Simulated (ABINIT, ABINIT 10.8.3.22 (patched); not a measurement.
## NbAgO3 (Pm-3m): one start, several treatments of the self-energy

Aim: compare treatments of exchange, screening and correlation for the gap of NbAgO3 (Pm-3m).

Main program and level: ABINIT 10.8.3.22 (patched build); LDA and many-body steps on it, plane waves.

This is a report of a sequence of runs, with most program output left out.

### 1. The structure

The structure is cubic, space group Pm-3m (No. 221). The conventional cell has a = 4.024 Å, b = 4.024 Å, c = 4.024 Å, α = 90.00°, β = 90.00°, γ = 90.00°. Nb has 6 O at 2.01 Å nearest. Nearest to Ag lie 12 O at 2.85 Å. Nearest to O lie 2 Nb at 2.01 Å. Farther neighbours and most contacts between anions are not listed.

The cell and positions are those that the Materials Project relaxed with its own functionals (PBE, PBE+U or r2SCAN), kept fixed.

### 2. Empty states on the mesh, 2×2×2 mesh, 142 bands

This step: ABINIT 10.8.3.22 (patched build); DFT, LDA, plane waves, norm-conserving pseudopotentials.

The sums over transitions need many empty states on a uniform mesh; this step solves for them.

run.abi

```
acell 3*1.0 Angstrom
rprim 
  4.023986000000 0.000000000000 0.000000000000
  0.000000000000 4.023986000000 0.000000000000
  0.000000000000 0.000000000000 4.023986000000
ntypat 3
znucl 41 47 8
natom 5
typat 1 2 3 3 3
xred 
  0.000000000000 0.000000000000 0.000000000000
  0.500000000000 0.500000000000 0.500000000000
  0.500000000000 0.000000000000 0.000000000000
  0.000000000000 0.500000000000 0.000000000000
  0.000000000000 0.000000000000 0.500000000000
pp_dirpath "pseudos"
pseudos "Nb.upf, Ag.upf, O.upf"
ecut 39
ngkpt 2 2 2
nshiftk 1
shiftk 0 0 0
kptopt 1
chksymbreak 0
iscf -2
irdden 1
istwfk *1
nband 142
nbdbuf 12
tolwfr 1e-09
nstep 60
prtvol 0
indata_prefix "in"
outdata_prefix "out"
tmpdata_prefix "tmp"
```

Started as:

```sh
abinit run.abi > log
```

It took 97 s on 1 MPI rank of Arm Neoverse V1, shared host; peak memory 0.11 GiB.

Numbers from this step:

- gap: 1.309 eV
- k of the valence top: 0.5, 0.5, 0
- k of the conduction bottom: 0.5, 0, 0
- least direct gap: 1.513 eV
- k points computed: 4
- lowest point of the top converged band, above the valence top: 70.6544 eV

On this mesh the gap is 1.309 eV.

The density comes from a self-consistent run that is not shown.

### 3. Screening, 2×2×2 mesh, 68 bands, screening to 114.3 eV

The RPA dielectric matrix is built and inverted for each q.

This step: RPA screening on LDA, plane waves, norm-conserving pseudopotentials.

Changes to run.abi since step 2:

```diff
@@ -23,10 +23,11 @@
 chksymbreak 0
-iscf -2
-irdden 1
 istwfk *1
-nband 142
-nbdbuf 12
-tolwfr 1e-09
-nstep 60
-prtvol 0
+occopt 1
+irdwfk 1
+optdriver 3
+nband 68
+ecuteps 4.2
+inclvkb 2
+awtr 1
+symchi 1
 indata_prefix "in"
```

Started as:

```sh
abinit run.abi > log
```

Wall time 24 s (1 MPI rank); peak memory 0.23 GiB.

Numbers from this step:

| Property | Result |
| --- | --- |
| ε∞ with local fields, on this mesh, along the program's q direction | 18.30 |
| the same without local fields | 19.23 |
| plasma frequency | 32.53 eV |
| plane waves in the screening matrix | 179 |

Local fields lower ε∞ by 5 %. On a Γ-centred mesh this coarse the value itself is usually too large, while a short band sum pulls it down.

### 4. G0W0, Godby-Needs plasmon pole

The self-energy is evaluated for the states that the input lists, and the levels follow from it, in one-shot runs by the linearised quasiparticle equation.

This step: G0W0 on LDA, plane waves, norm-conserving pseudopotentials.

Changes to run.abi since step 3:

```diff
@@ -26,8 +26,19 @@
 irdwfk 1
-optdriver 3
+optdriver 4
 nband 68
+gwcalctyp 0
+ecutsigx 39
+symsigma 1
+nkptgw 3
+kptgw 
+  0.5000000000 0.5000000000 0.0000000000
+  0.5000000000 0.0000000000 0.0000000000
+  0.0000000000 0.0000000000 0.0000000000
+bdgw 
+  23 27
+  24 28
+  23 28
 ecuteps 4.2
-inclvkb 2
-awtr 1
-symchi 1
+irdscr 1
+ppmodel 1
 indata_prefix "in"
```

Started as:

```sh
abinit run.abi > log
```

Elapsed: 16 s, on 1 MPI rank; peak memory 0.28 GiB.

Numbers from this step:

| Item | Value |
| --- | --- |
| G0W0 gap on the points computed | 2.421 eV |
| starting gap on the mesh | 1.309 eV |
| k of the valence top | 0.5, 0.5, 0 |
| k of the conduction bottom | 0.5, 0, 0 |
| Z at the valence top | 0.765 |
| Z at the conduction bottom | 0.809 |
| least direct G0W0 gap on the computed points | 2.927 eV |

The gap on the mesh goes from 1.31 eV to 2.42 eV, a correction of +1.11 eV.

### 5. G0W0, Hybertsen-Louie plasmon pole

Changes to run.abi since step 4:

```diff
@@ -42,3 +42,3 @@
 irdscr 1
-ppmodel 1
+ppmodel 2
 indata_prefix "in"
```

Started as:

```sh
abinit run.abi > log
```

The job ended after 15 s (1 MPI rank; peak memory 0.28 GiB).

Numbers from this step:

- G0W0 gap on the points computed: 2.967 eV
- starting gap on the mesh: 1.309 eV
- k of the valence top: 0.5, 0.5, 0
- k of the conduction bottom: 0.5, 0, 0
- Z at the valence top: 0.852
- Z at the conduction bottom: 0.875
- least direct G0W0 gap on the computed points: 3.221 eV

Against G0W0 in ABINIT (2×2×2 mesh, 68 bands, screening to 114.3 eV, Godby-Needs plasmon pole), the gap moves by +0.546 eV.

### 6. G0W0, Engel-Farid plasmon pole

Changes to run.abi since step 5:

```diff
@@ -42,3 +42,3 @@
 irdscr 1
-ppmodel 2
+ppmodel 4
 indata_prefix "in"
```

Started as:

```sh
abinit run.abi > log
```

Wall time 9.4 s (1 MPI rank); peak memory 0.28 GiB.

This step gave:

- G0W0 gap on the points computed: 2.389 eV
- starting gap on the mesh: 1.309 eV
- k of the valence top: 0.5, 0.5, 0
- k of the conduction bottom: 0.5, 0, 0
- least direct G0W0 gap on the computed points: 2.885 eV

Against G0W0 in ABINIT (2×2×2 mesh, 68 bands, screening to 114.3 eV, Godby-Needs plasmon pole), the gap moves by −0.032 eV.

### 7. One-shot COHSEX

This step: one-shot COHSEX on LDA, plane waves, norm-conserving pseudopotentials.

Changes to run.abi since step 6:

```diff
@@ -28,3 +28,3 @@
 nband 68
-gwcalctyp 0
+gwcalctyp 7
 ecutsigx 39
@@ -42,3 +42,2 @@
 irdscr 1
-ppmodel 4
 indata_prefix "in"
```

Started as:

```sh
abinit run.abi > log
```

It took 6.7 s on 1 MPI rank; peak memory 0.27 GiB.

Numbers from this step:

* quasiparticle gap on the points computed: 2.591 eV
* starting gap on the mesh: 1.309 eV
* k of the valence top: 0.5, 0.5, 0
* k of the conduction bottom: 0.5, 0, 0
* least direct quasiparticle gap on the computed points: 3.063 eV

Against G0W0 in ABINIT (2×2×2 mesh, 68 bands, screening to 114.3 eV, Godby-Needs plasmon pole), the gap moves by +0.170 eV.

### 8. One-shot Hartree-Fock

This step: one-shot Hartree-Fock on LDA, plane waves, norm-conserving pseudopotentials.

Changes to run.abi since step 7:

```diff
@@ -27,4 +27,4 @@
 optdriver 4
-nband 68
-gwcalctyp 7
+nband 29
+gwcalctyp 5
 ecutsigx 39
@@ -40,4 +40,4 @@
   23 28
-ecuteps 4.2
-irdscr 1
+ixc_sigma 40
+fftgw 31
 indata_prefix "in"
```

Started as:

```sh
abinit run.abi > log
```

Run time: 5.8 s. Hardware: 1 MPI rank; peak memory 0.26 GiB.

This step gave:

* quasiparticle gap on the points computed: 12.21 eV
* starting gap on the mesh: 1.309 eV
* k of the valence top: 0.5, 0.5, 0
* k of the conduction bottom: 0, 0, 0
* least direct quasiparticle gap on the computed points: 13.25 eV

Against G0W0 in ABINIT (2×2×2 mesh, 68 bands, screening to 114.3 eV, Godby-Needs plasmon pole), the gap moves by +9.789 eV.

### 9. Side by side

Times are wall times on 1 MPI rank of Arm Neoverse V1, shared host, good to a factor of about two. A run's time includes the screening step that it read.

```
                               run   mesh  bands  screening cutoff (eV)  DFT gap (eV)  gap on the mesh (eV)  direct (eV)  ε∞ used   time
    G0W0, Godby-Needs plasmon pole  2×2×2     68                  114.3         1.309                 2.421        2.927    18.30   40 s
G0W0, Hybertsen-Louie plasmon pole  2×2×2     68                  114.3         1.309                 2.967        3.221    18.30   39 s
    G0W0, Engel-Farid plasmon pole  2×2×2     68                  114.3         1.309                 2.389        2.885    18.30   34 s
                   one-shot COHSEX  2×2×2     68                  114.3         1.309                 2.591        3.063    18.30   31 s
             one-shot Hartree-Fock  2×2×2      -                      -         1.309                12.210       13.255        -  5.8 s
```

### 10. Outcome

| Quantity | Value |
| --- | --- |
| G0W0, Godby-Needs plasmon pole | 2.421 eV |
| G0W0, Hybertsen-Louie plasmon pole | 2.967 eV |
| G0W0, Engel-Farid plasmon pole | 2.389 eV |
| one-shot COHSEX | 2.591 eV |
| one-shot Hartree-Fock | 12.210 eV |
| known limits | not at the basis limit; d shell near the gap, gap tends to lie low; no spin-orbit coupling; coarse k mesh |

G0W0, Hybertsen-Louie plasmon pole: +0.546 eV against G0W0, Godby-Needs plasmon pole. G0W0, Engel-Farid plasmon pole: −0.032 eV against G0W0, Godby-Needs plasmon pole. One-shot COHSEX: +0.170 eV against G0W0, Godby-Needs plasmon pole. One-shot Hartree-Fock: +9.789 eV against G0W0, Godby-Needs plasmon pole. Bare exchange alone opens the gap to 12.21 eV; against G0W0, correlation takes back 9.79 eV. Bands and cutoff are finite, so the gap is not at the basis limit. The miss can reach some tenths of an eV and take either sign; the mesh is an error of its own. In the G0W0 runs levels were corrected at 3 k points alone, so a gap called «on the mesh» is the least over those, and an edge elsewhere would be missed. The 2×2×2 mesh is coarse for this cell, which bears on the long-range parts of exchange and screening. This is the ideal cubic cell; many perovskites, halides above all, are cubic only on average, and local tilts or off-centring can widen the gap. A d shell, filled or nearly so, lies near the gap. One-shot GW converges very slowly in bands there, not always from below, and on a semilocal start the gap tends to come out low; starts rich in exact exchange can overshoot instead. The many-body steps are scalar-relativistic: spin-orbit coupling is not in them.

[Paths, hosts, dates, memory and timing lines, banners, echoed tables and standing remarks are left out of the program output.]

[Logs are printed without paths, hosts, clocks, repeated set-up lines and the standing remarks that a program may print on its own settings, such as how far it seeks lower states.]

[Runs of the session that timed out or met a known fault of the program may be left out.]

[Hosts, paths, dates, database ids (printed as entryN), source tags and the programs' standing remarks are cut or masked in the printed files.]

[G0W0 gaps are taken among the corrected bands and points alone; a level outside them can change the order at an edge.]

[Where the unnamed code stands beside ABINIT at settings called matched, ABINIT's density can come from a denser mesh and the files from another edition; pairs whose starting gaps differed by over 0.03 eV were left out, so agreement reads better than it is.]
